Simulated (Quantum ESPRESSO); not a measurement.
# Monolayer H-MoS2: surface electronic structure, part 7 of 10

How far below the vacuum do the levels of monolayer H-MoS2 lie, and where along the normal do they sit?

What experiments report for this system:
- Band energy, valence band maximum at K above that at Gamma: 0.16 eV (scanning tunnelling spectroscopy; monolayer grown on HOPG; 77 K; Difference of STS thresholds assigned to K and Gamma; monolayer on graphite). “Determination of band alignment in the single-layer MoS2/WSe2 heterojunction”, 2015, pmc:4518320.
- Spin–orbit splitting, valence band splitting at K: 144 meV (ARPES, EDC fit, hv=31 eV; MBE-grown epitaxial monolayer islands on graphene/Ir(111); 20 K; From a fit to the energy distribution curve at K; supported on graphene/Ir(111)). “Narrow photoluminescence peak of epitaxial MoS2 on graphene/Ir(111)”, 2018, arxiv:1809.01886.
- Work function, bare monolayer, from secondary electron cutoff: 4.5 eV (UPS secondary electron cutoff; CVD monolayer on sapphire, annealed in vacuum; CVD monolayer on sapphire, annealed at 300 °C; work function depends on doping and residual contamination). “Type‐I Energy Level Alignment at the PTCDA—Monolayer MoS2 Interface Promotes Resonance Energy Transfer and Luminescence Enhancement”, 2021, pmc:8224443.

Quantum ESPRESSO 7.5; DFT, PBE, plane waves, ultrasoft GBRV pseudopotentials, scalar-relativistic (the session's first sound run).

So far. Step 2 (The crystal that the slab is cut from: self-consistent …): At this level the gap is 0.96 eV on the k-mesh of the self-consistent run, which can miss the band edges.

### 8. Projected DOS and spectra (continued)

The intensity has structure finer than the step of the table below, so its rows give means over 1 eV, whole bins alone (the curve runs from -15.9 to 1.46 eV). Peaks (eV: height): S K-beta -3.3: 90.0, -1.7: 99.9; S K-beta, E along x -5.0: 76.3, -3.1: 91.6; S K-beta, E along y -5.0: 76.3, -3.1: 91.6; S K-beta, E along z -3.7: 108, -1.6: 131; S L2,3 -12.2: 100.0, -3.8: 13.6.

Shapes are the site's partial DOS without matrix elements, which overweights lines from ligand s bands. The intensity by emission energy less the core level's binding energy, zero at the valence-band maximum; means over each step; values in % of the unpolarised maximum:

```
emission energy less the core level's binding energy (eV)  S K-beta  S K-beta, E along x  S K-beta, E along y  S K-beta, E along z  S L2,3  Mo L-beta2
                                                      -15     0.603                0.568                0.568                0.673    4.51        3.87
                                                      -14     0.999                0.920                0.920                 1.16    16.7        6.56
                                                      -13      1.65                 1.52                 1.52                 1.91    53.4        11.9
                                                      -12      1.85                 1.67                 1.67                 2.22    78.4        14.9
                                                      -11      1.41                 1.35                 1.35                 1.53    15.0        10.8
                                                      -10      1.60                 1.59                 1.59                 1.60    3.87        8.17
                                                       -9      2.25                 2.29                 2.29                 2.17    1.84        8.67
                                                       -8      3.69                 3.83                 3.83                 3.42    1.11        11.9
                                                       -7      8.05                 8.63                 8.63                 6.89   0.834        20.5
                                                       -6      31.0                 34.3                 34.3                 24.3    1.57        41.8
                                                       -5      66.2                 71.6                 71.6                 55.3    3.50        68.5
                                                       -4      78.0                 70.6                 70.6                 92.8    9.80        86.2
                                                       -3      84.4                 86.4                 86.4                 80.5    4.39        98.9
                                                       -2      91.6                 82.6                 82.6                  110    4.53        97.9
                                                       -1      75.9                 63.0                 63.0                  102    3.01        96.2
                                                        0      25.6                 21.6                 21.6                 33.5   0.798        69.5
```

Broadened DOS, unweighted empty DOS against E, zero at the valence-band maximum; read off at these points:

E (eV), broadened DOS, unweighted empty DOS (states/eV/cell) and a bar:
```
    -0.94       0.00 
    -0.74       0.00 
    -0.54       0.00 
    -0.24       0.00 
    -0.04       0.00 
     0.16       0.00 
     0.36       0.00 
     0.66       0.00 
     0.86       0.00 
     1.06       0.00 
     1.26       0.01 
     1.56       0.20 #
     1.76       0.82 ######
     1.96       2.08 ###############
     2.16       3.40 ########################
     2.46       4.26 ##############################
     2.56       4.28 ##############################
     2.66       4.21 ##############################
     2.86       3.84 ###########################
     3.06       3.23 #######################
     3.36       2.32 ################
     3.56       1.86 #############
     3.76       1.60 ###########
     3.96       1.66 ############
     4.26       2.00 ##############
     4.46       1.82 #############
     4.66       1.28 #########
     4.86       0.82 ######
     5.16       0.53 ####
     5.36       0.57 ####
     5.56       0.67 #####
```

Recipe: projected DOS times atomic cross section and asymmetry factor (unpolarised light, 54.7° from the beam), occupied states only, a Lorentzian width of 0.05 eV growing by 0.05 eV per eV of binding energy, and a resolution of 0.15 eV. Each atom is damped by exp[−depth/(λ cos θ)], θ = 0° from the normal, λ from the universal curve. Curves are cut 10 eV under the photon energy, above any shell that the free atom's threshold puts out of reach, or at the lower edge of the window: 11.1 eV at 21.2 eV, 16 eV at 100 eV, 16 eV at 1486.7 eV, 16 eV at 5950 eV and 16 eV at 8047.8 eV. Matrix elements of the solid and inelastic losses aren't modelled, nor non-dipole terms, which matter above 3 keV.

Share of each shell in the spectrum's area (%), by photon energy:

```csv
shell,21.2 eV,100 eV,1486.7 eV,5950 eV,8047.8 eV
S 3s,0.0,23.8,32.1,59.9,65.7
S 3p,27.4,68.9,21.9,11.8,9.7
Mo 5s,0.0,0.4,1.0,3.7,4.7
Mo 5p,0.1,0.2,0.9,1.9,2.0
Mo 4d,72.5,6.6,44.0,22.8,17.8
```

Cross sections used, in Mb an electron:

```csv
shell,21.2 eV,100 eV,1486.7 eV,5950 eV,8047.8 eV
S 3s,-,0.12,9.8e-4,3.4e-5,1.5e-5
S 3p,1.1,0.13,2.5e-4,2.5e-6,8.4e-7
Mo 5s,0.022,0.014,2.2e-4,1.5e-5,7.6e-6
Mo 5p,0.086,0.0028,7.5e-5,2.8e-6,1.2e-6
Mo 4d,5.0,0.021,8.4e-4,8.0e-6,2.5e-6
```

### 9. Bands by layer

The bands are solved at chosen points on the fixed potential, and their plane-wave coefficients give each state's share by layer.

Input file bands.in:

```
&control
  calculation = 'bands'
  prefix = 'pes'
  outdir = './tmp'
  pseudo_dir = './pp'
  verbosity = 'high'
/
&system
  ibrav = 0
  nat = 3
  ntyp = 2
  ecutwfc = 40.0
  ecutrho = 200.0
  occupations = 'smearing'
  nbnd = 21
  smearing = 'fd'
  degauss = 0.00147
/
&electrons
  conv_thr = 3e-09
  mixing_beta = 0.3
  electron_maxstep = 120
  mixing_mode = 'local-TF'
  diago_full_acc = .true.
/
ATOMIC_SPECIES
S 32.0600 s_pbe_v1.4.uspp.F.UPF
Mo 95.9500 mo_pbe_v1.uspp.F.UPF
CELL_PARAMETERS angstrom
 3.152601260 0.000000000 0.000000000
 -1.576300630 2.730232780 0.000000000
 0.000000000 0.000000000 18.081150000
ATOMIC_POSITIONS crystal
S 0.000000000 0.000000000 0.586607180
Mo 0.666666670 0.333333330 0.499942170
S 0.000000000 0.000000000 0.413280580
K_POINTS crystal
48
 0.33333333 0.33333333 0.00000000 1
 0.31666667 0.31666667 0.00000000 1
 0.30000000 0.30000000 0.00000000 1
 0.28333333 0.28333333 0.00000000 1
 0.26666667 0.26666667 0.00000000 1
 0.25000000 0.25000000 0.00000000 1
 ! [... 40 more points ...]
 0.36666667 0.26666667 0.00000000 1
 0.35000000 0.30000000 0.00000000 1
```

On the command line:

```console
OMP_NUM_THREADS=1 mpirun -n 8 pw.x -nk 8 -in bands.in > bands.out
```

Output:

```text
[banner, memory and clock lines left out]
Program PWSCF v.7.5 starts

          URL

     Atomic positions and unit cell read from directory:
     ./tmp/pes.save/

     Message from routine setup:
     using ibrav=0 with symmetry is DISCOURAGED, use correct ibrav instead

     G-vector sticks info

     bravais-lattice index     =            0
     lattice parameter (alat)  =       5.9576  a.u.
     unit-cell volume          =    1050.2468 (a.u.)^3
     number of atoms/cell      =            3
     number of atomic types    =            2
     number of electrons       =        26.00
     number of Kohn-Sham states=           21
     kinetic-energy cutoff     =      40.0000  Ry
     charge density cutoff     =     200.0000  Ry
     Exchange-correlation= SLA  PW   PBE  PBE
                           (   1   4   3   4   0   0   0)

     celldm(1)=   5.957553  celldm(2)=   0.000000  celldm(3)=   0.000000
     celldm(4)=   0.000000  celldm(5)=   0.000000  celldm(6)=   0.000000

     crystal axes: (cart. coord. in units of alat)
               a(1) = (   1.000000   0.000000   0.000000 )
               a(2) = (  -0.500000   0.866025   0.000000 )
               a(3) = (   0.000000   0.000000   5.735311 )

     reciprocal axes: (cart. coord. in units 2 pi/alat)
               b(1) = (  1.000000  0.577350 -0.000000 )
               b(2) = (  0.000000  1.154701  0.000000 )
               b(3) = (  0.000000 -0.000000  0.174358 )

     PseudoPot. # 1 for S  read from file:
     ./pp/s_pbe_v1.4.uspp.F.UPF
     Pseudo is Ultrasoft + core correction, Zval =  6.0
     Generated by new atomic code, or converted to UPF format
     Using radial grid of  907 points,  6 beta functions with:
                l(1) =   0
                l(2) =   0
                l(3) =   1
                l(4) =   1
                l(5) =   2
                l(6) =   2
     Q(r) pseudized with  8 coefficients,  rinner =    1.300   1.300   1.300
                                                       1.300   1.300

     PseudoPot. # 2 for Mo read from file:
     ./pp/mo_pbe_v1.uspp.F.UPF
     Pseudo is Ultrasoft + core correction, Zval = 14.0
     Generated by new atomic code, or converted to UPF format
     Using radial grid of  889 points,  6 beta functions with:
                l(1) =   0
                l(2) =   0
                l(3) =   1
                l(4) =   1
                l(5) =   2
                l(6) =   2
     Q(r) pseudized with  6 coefficients,  rinner =    1.000   1.000   1.000
                                                       1.000   1.000

     atomic species   valence    mass     pseudopotential
     S                 6.00    32.06000     S ( 1.00)
     Mo               14.00    95.95000     Mo( 1.00)

      6 Sym. Ops. (no inversion) found

                                    s                        frac. trans.

      isym =  1     identity

 cryst.   s( 1) = (     1          0          0      )
                  (     0          1          0      )
                  (     0          0          1      )

 cart.    s( 1) = (  1.0000000  0.0000000  0.0000000 )
                  (  0.0000000  1.0000000  0.0000000 )
                  (  0.0000000  0.0000000  1.0000000 )

      isym =  2     120 deg rotation - cryst. axis [0,0,1]

 cryst.   s( 2) = (     0          1          0      )
                  (    -1         -1          0      )
                  (     0          0          1      )

 cart.    s( 2) = ( -0.5000000 -0.8660254  0.0000000 )
                  (  0.8660254 -0.5000000  0.0000000 )
                  (  0.0000000  0.0000000  1.0000000 )

      isym =  3     120 deg rotation - cryst. axis [0,0,-1]

 cryst.   s( 3) = (    -1         -1          0      )
                  (     1          0          0      )
                  (     0          0          1      )

 cart.    s( 3) = ( -0.5000000  0.8660254  0.0000000 )
                  ( -0.8660254 -0.5000000  0.0000000 )
                  (  0.0000000  0.0000000  1.0000000 )

      isym =  4     inv. 180 deg rotation - cart. axis [1,0,0]

 cryst.   s( 4) = (    -1          0          0      )
                  (     1          1          0      )
                  (     0          0          1      )

 cart.    s( 4) = ( -1.0000000  0.0000000  0.0000000 )
                  (  0.0000000  1.0000000  0.0000000 )
                  (  0.0000000  0.0000000  1.0000000 )

      isym =  5     inv. 180 deg rotation - cryst. axis [0,1,0]

 cryst.   s( 5) = (     1          1          0      )
                  (     0         -1          0      )
                  (     0          0          1      )

 cart.    s( 5) = (  0.5000000  0.8660254  0.0000000 )
                  (  0.8660254 -0.5000000  0.0000000 )
                  (  0.0000000  0.0000000  1.0000000 )

      isym =  6     inv. 180 deg rotation - cryst. axis [1,1,0]

 cryst.   s( 6) = (     0         -1          0      )
                  (    -1          0          0      )
                  (     0          0          1      )

 cart.    s( 6) = (  0.5000000 -0.8660254  0.0000000 )
                  ( -0.8660254 -0.5000000  0.0000000 )
                  (  0.0000000  0.0000000  1.0000000 )

   Cartesian axes

     site n.     atom                  positions (alat units)
         1        S      tau(   1) = (   0.0000000   0.0000000   3.3643749  )
         2        Mo     tau(   2) = (   0.5000000   0.2886751   2.8673240  )
         3        S      tau(   3) = (   0.0000000   0.0000000   2.3702928  )

   Crystallographic axes

     site n.     atom                  positions (cryst. coord.)
         1        S      tau(   1) = (  0.0000000  0.0000000  0.5866072  )
         2        Mo     tau(   2) = (  0.6666667  0.3333333  0.4999422  )
         3        S      tau(   3) = (  0.0000000  0.0000000  0.4132806  )

     number of k points=    48  Fermi-Dirac smearing, width (Ry)=  0.0015
                       cart. coord. in units 2pi/alat
        k(    1) = (   0.3333333   0.5773503   0.0000000), wk =   0.0416667
        k(    2) = (   0.3166667   0.5484828   0.0000000), wk =   0.0416667
        k(    3) = (   0.3000000   0.5196152   0.0000000), wk =   0.0416667
        k(    4) = (   0.2833333   0.4907477   0.0000000), wk =   0.0416667
        k(    5) = (   0.2666667   0.4618802   0.0000000), wk =   0.0416667
        k(    6) = (   0.2500000   0.4330127   0.0000000), wk =   0.0416667
        k(    7) = (   0.2333333   0.4041452   0.0000000), wk =   0.0416667
        k(    8) = (   0.2166667   0.3752777   0.0000000), wk =   0.0416667
        k(    9) = (   0.2000000   0.3464102   0.0000000), wk =   0.0416667
        k(   10) = (   0.1833333   0.3175426   0.0000000), wk =   0.0416667
        k(   11) = (   0.1666667   0.2886751   0.0000000), wk =   0.0416667
        k(   12) = (   0.1500000   0.2598076   0.0000000), wk =   0.0416667
        k(   13) = (   0.1333333   0.2309401   0.0000000), wk =   0.0416667
        k(   14) = (   0.1166667   0.2020726   0.0000000), wk =   0.0416667
        k(   15) = (   0.1000000   0.1732051   0.0000000), wk =   0.0416667
        k(   16) = (   0.0833333   0.1443376   0.0000000), wk =   0.0416667
[...]
cryst. coord.
[...]
k(   41) = (   0.4666667   0.0666667   0.0000000), wk =   0.0416667
        k(   42) = (   0.4500000   0.1000000   0.0000000), wk =   0.0416667
        k(   43) = (   0.4333333   0.1333333   0.0000000), wk =   0.0416667
        k(   44) = (   0.4166667   0.1666667   0.0000000), wk =   0.0416667
        k(   45) = (   0.4000000   0.2000000   0.0000000), wk =   0.0416667
        k(   46) = (   0.3833333   0.2333333   0.0000000), wk =   0.0416667
        k(   47) = (   0.3666667   0.2666667   0.0000000), wk =   0.0416667
        k(   48) = (   0.3500000   0.3000000   0.0000000), wk =   0.0416667

     Dense  grid:    50319 G-vectors     FFT dimensions: (  27,  27, 160)

     Smooth grid:    35723 G-vectors     FFT dimensions: (  24,  24, 144)

     Dynamical RAM for                 wfc:       1.44 MB

     Dynamical RAM for     wfc (w. buffer):       1.44 MB

     Dynamical RAM for           str. fact:       1.54 MB

     Dynamical RAM for           local pot:       0.00 MB

     Dynamical RAM for          nlocal pot:       3.70 MB

     Dynamical RAM for                qrad:       2.27 MB

     Dynamical RAM for          rho,v,vnew:       4.97 MB

     Dynamical RAM for           G-vectors:       3.15 MB

     Dynamical RAM for          h,s,v(r/c):       0.08 MB

     Dynamical RAM for          <psi|beta>:       0.02 MB

     Dynamical RAM for                 psi:       2.88 MB

     Dynamical RAM for                hpsi:       2.88 MB

     Dynamical RAM for                spsi:       2.88 MB

     Dynamical RAM for      wfcinit/wfcrot:       2.89 MB

     Dynamical RAM for           addusdens:      18.71 MB

     The potential is recalculated from file :
     ./tmp/pes.save/charge-density

     negative rho (up, down):  2.467E-03 0.000E+00
     Starting wfcs are   21 randomized atomic wfcs

     Band Structure Calculation
     Davidson diagonalization with overlap

     Computing kpt #:     1  of     6 on this pool

     Computing kpt #:     2  of     6 on this pool

     Computing kpt #:     3  of     6 on this pool

     Computing kpt #:     4  of     6 on this pool

     Computing kpt #:     5  of     6 on this pool

     Computing kpt #:     6  of     6 on this pool

     ethr =  1.15E-11,  avg # of iterations = 59.1

     End of band structure calculation

          k = 0.3333 0.5774 0.0000 (  4548 PWs)   bands (ev):

   -61.1461 -35.4123 -35.3663 -35.2526 -12.2666 -12.2374  -5.8232  -4.9881
    -4.4556  -3.8918  -3.2542  -2.5393  -0.3344   1.4473   2.7042   3.2879
     4.6796   6.9647   7.2541   9.2528  10.1315

          k = 0.3167 0.5485 0.0000 (  4532 PWs)   bands (ev):

   -61.1463 -35.4188 -35.3576 -35.2530 -12.2775 -12.2431  -5.8038  -5.0733
    -4.3652  -3.8709  -3.2820  -2.5068  -0.3646   1.4830   2.7160   3.2531
     4.6587   6.9076   7.3640   9.2039  10.0219

          k = 0.3000 0.5196 0.0000 (  4532 PWs)   bands (ev):

   -61.1469 -35.4294 -35.3399 -35.2542 -12.3126 -12.2608  -5.7440  -5.2265
    -4.1915  -3.8126  -3.3547  -2.4174  -0.4510   1.5800   2.7431   3.1477
     4.6032   6.8786   7.5521   9.0557   9.7216

          k = 0.2833 0.4907 0.0000 (  4524 PWs)   bands (ev):

   -61.1479 -35.4374 -35.3197 -35.2562 -12.3745 -12.2908  -5.6425  -5.3631
    -4.0441  -3.6946  -3.4477  -2.2919  -0.5742   1.7074   2.7723   2.9833
     4.5264   6.9313   7.7514   8.8287   9.3278

          k = 0.2667 0.4619 0.0000 (  4508 PWs)   bands (ev):

   -61.1494 -35.4405 -35.2987 -35.2592 -12.4638 -12.3326  -5.4998  -5.4593
    -3.9681  -3.5408  -3.5021  -2.1483  -0.7106   1.8252   2.7863   2.7897
     4.4420   7.0546   7.9275   8.5495   8.9336

          k = 0.2500 0.4330 0.0000 (  4508 PWs)   bands (ev):

   -61.1514 -35.4381 -35.2777 -35.2631 -12.5794 -12.3850  -5.5098  -5.3183
    -3.9442  -3.6208  -3.2707  -1.9983  -0.8406   1.8928   2.5951   2.7831
     4.3610   7.2207   7.9836   8.2369   8.6326

          k = 0.2333 0.4041 0.0000 (  4484 PWs)   bands (ev):

   -61.1539 -35.4298 -35.2679 -35.2572 -12.7183 -12.4464  -5.5163  -5.1017
    -3.9551  -3.6790  -3.0300  -1.8502  -0.9518   1.8761   2.4526   2.7459
     4.2875   7.3557   7.8571   7.9051   8.4335

          k = 0.2167 0.3753 0.0000 (  4486 PWs)   bands (ev):

   -61.1567 -35.4157 -35.2735 -35.2374 -12.8759 -12.5146  -5.4850  -4.8555
    -3.9944  -3.7090  -2.7944  -1.7101  -1.0391   1.7851   2.3680   2.6794
     4.2172   7.2354   7.5668   7.8687   8.2053

          k = 0.2000 0.3464 0.0000 (  4494 PWs)   bands (ev):

[...]
4.1396   6.9263   7.2326   7.8169   8.1875

          k = 0.1833 0.3175 0.0000 (  4474 PWs)   bands (ev):

[...]
4.0436   6.5940   6.9101   7.5463   8.4165

          k = 0.1667 0.2887 0.0000 (  4482 PWs)   bands (ev):

[...]
3.9219   6.2746   6.6045   7.2668   8.4830

          k = 0.1500 0.2598 0.0000 (  4470 PWs)   bands (ev):

[...]
3.7732   5.9780   6.3194   7.0015   8.2745

          k = 0.1333 0.2309 0.0000 (  4470 PWs)   bands (ev):

[...]
3.6013   5.7080   6.0577   6.7558   8.0645

          k = 0.1167 0.2021 0.0000 (  4462 PWs)   bands (ev):

[...]
3.4137   5.4666   5.8220   6.5319   7.8646

          k = 0.1000 0.1732 0.0000 (  4460 PWs)   bands (ev):

[...]
3.2202   5.2546   5.6141   6.3306   7.6820

          k = 0.0833 0.1443 0.0000 (  4450 PWs)   bands (ev):

[...]
3.0317   5.0726   5.4357   6.1519   7.4020

[...]
k = 0.4667 0.3464 0.0000 (  4512 PWs)   bands (ev):

[...]
3.8492   5.9276   7.8716   8.1303   8.6571

          k = 0.4500 0.3753 0.0000 (  4516 PWs)   bands (ev):

[...]
3.8322   6.0099   8.2375   8.3664   8.7027

          k = 0.4333 0.4041 0.0000 (  4530 PWs)   bands (ev):

[...]
3.9786   6.1153   8.6403   8.6593   8.7877

          k = 0.4167 0.4330 0.0000 (  4534 PWs)   bands (ev):

[...]
4.1486   6.2400   8.7802   8.8219   9.1261

          k = 0.4000 0.4619 0.0000 (  4538 PWs)   bands (ev):

   -61.1481 -35.4661 -35.2876 -35.2566 -12.3791 -12.3029  -5.6267  -5.5887
    -4.2828  -3.4607  -3.0633  -2.3117  -0.5732   1.7991   2.9330   3.0029
     4.3183   6.3819   8.4602   8.9166   9.3253

          k = 0.3833 0.4907 0.0000 (  4534 PWs)   bands (ev):

   -61.1474 -35.4509 -35.3124 -35.2551 -12.3372 -12.2779  -5.6800  -5.4455
    -4.2626  -3.4150  -3.4030  -2.3739  -0.5012   1.6820   2.8649   3.0616
     4.4688   6.5384   8.0644   9.0197   9.5901

          k = 0.3667 0.5196 0.0000 (  4534 PWs)   bands (ev):

   -61.1467 -35.4348 -35.3364 -35.2538 -12.3012 -12.2569  -5.7551  -5.2549
    -4.2831  -3.6998  -3.3371  -2.4465  -0.4247   1.5681   2.7710   3.1754
     4.5849   6.7053   7.6971   9.1252   9.8399

          k = 0.3500 0.5485 0.0000 (  4534 PWs)   bands (ev):

   -61.1463 -35.4198 -35.3569 -35.2530 -12.2761 -12.2426  -5.8052  -5.0773
    -4.3772  -3.8558  -3.2792  -2.5111  -0.3609   1.4811   2.7195   3.2569
     4.6563   6.8702   7.3974   9.2141  10.0426

     XML data file, pseudopotentials, collected wavefunctions

                                        0.00s GPU  (     328 calls)
```

Run time: 20 s. Hardware: 8 MPI ranks of Arm Neoverse N1, shared host.

(Part 7 of 10 ends here.)

[Logs are printed without paths, hosts, clocks, repeated set-up lines and the standing remarks that a program may print on its own settings, such as how far it seeks lower states.]

[Hosts, paths, dates, database ids (printed as entryN), source tags and the programs' standing remarks are cut or masked in the printed files.]

[Maps of the electrostatic potential energy from the unnamed code leave out the sawtooth potential of an applied field or a dipole correction, so their vacuum need not be flat; work functions include it.]
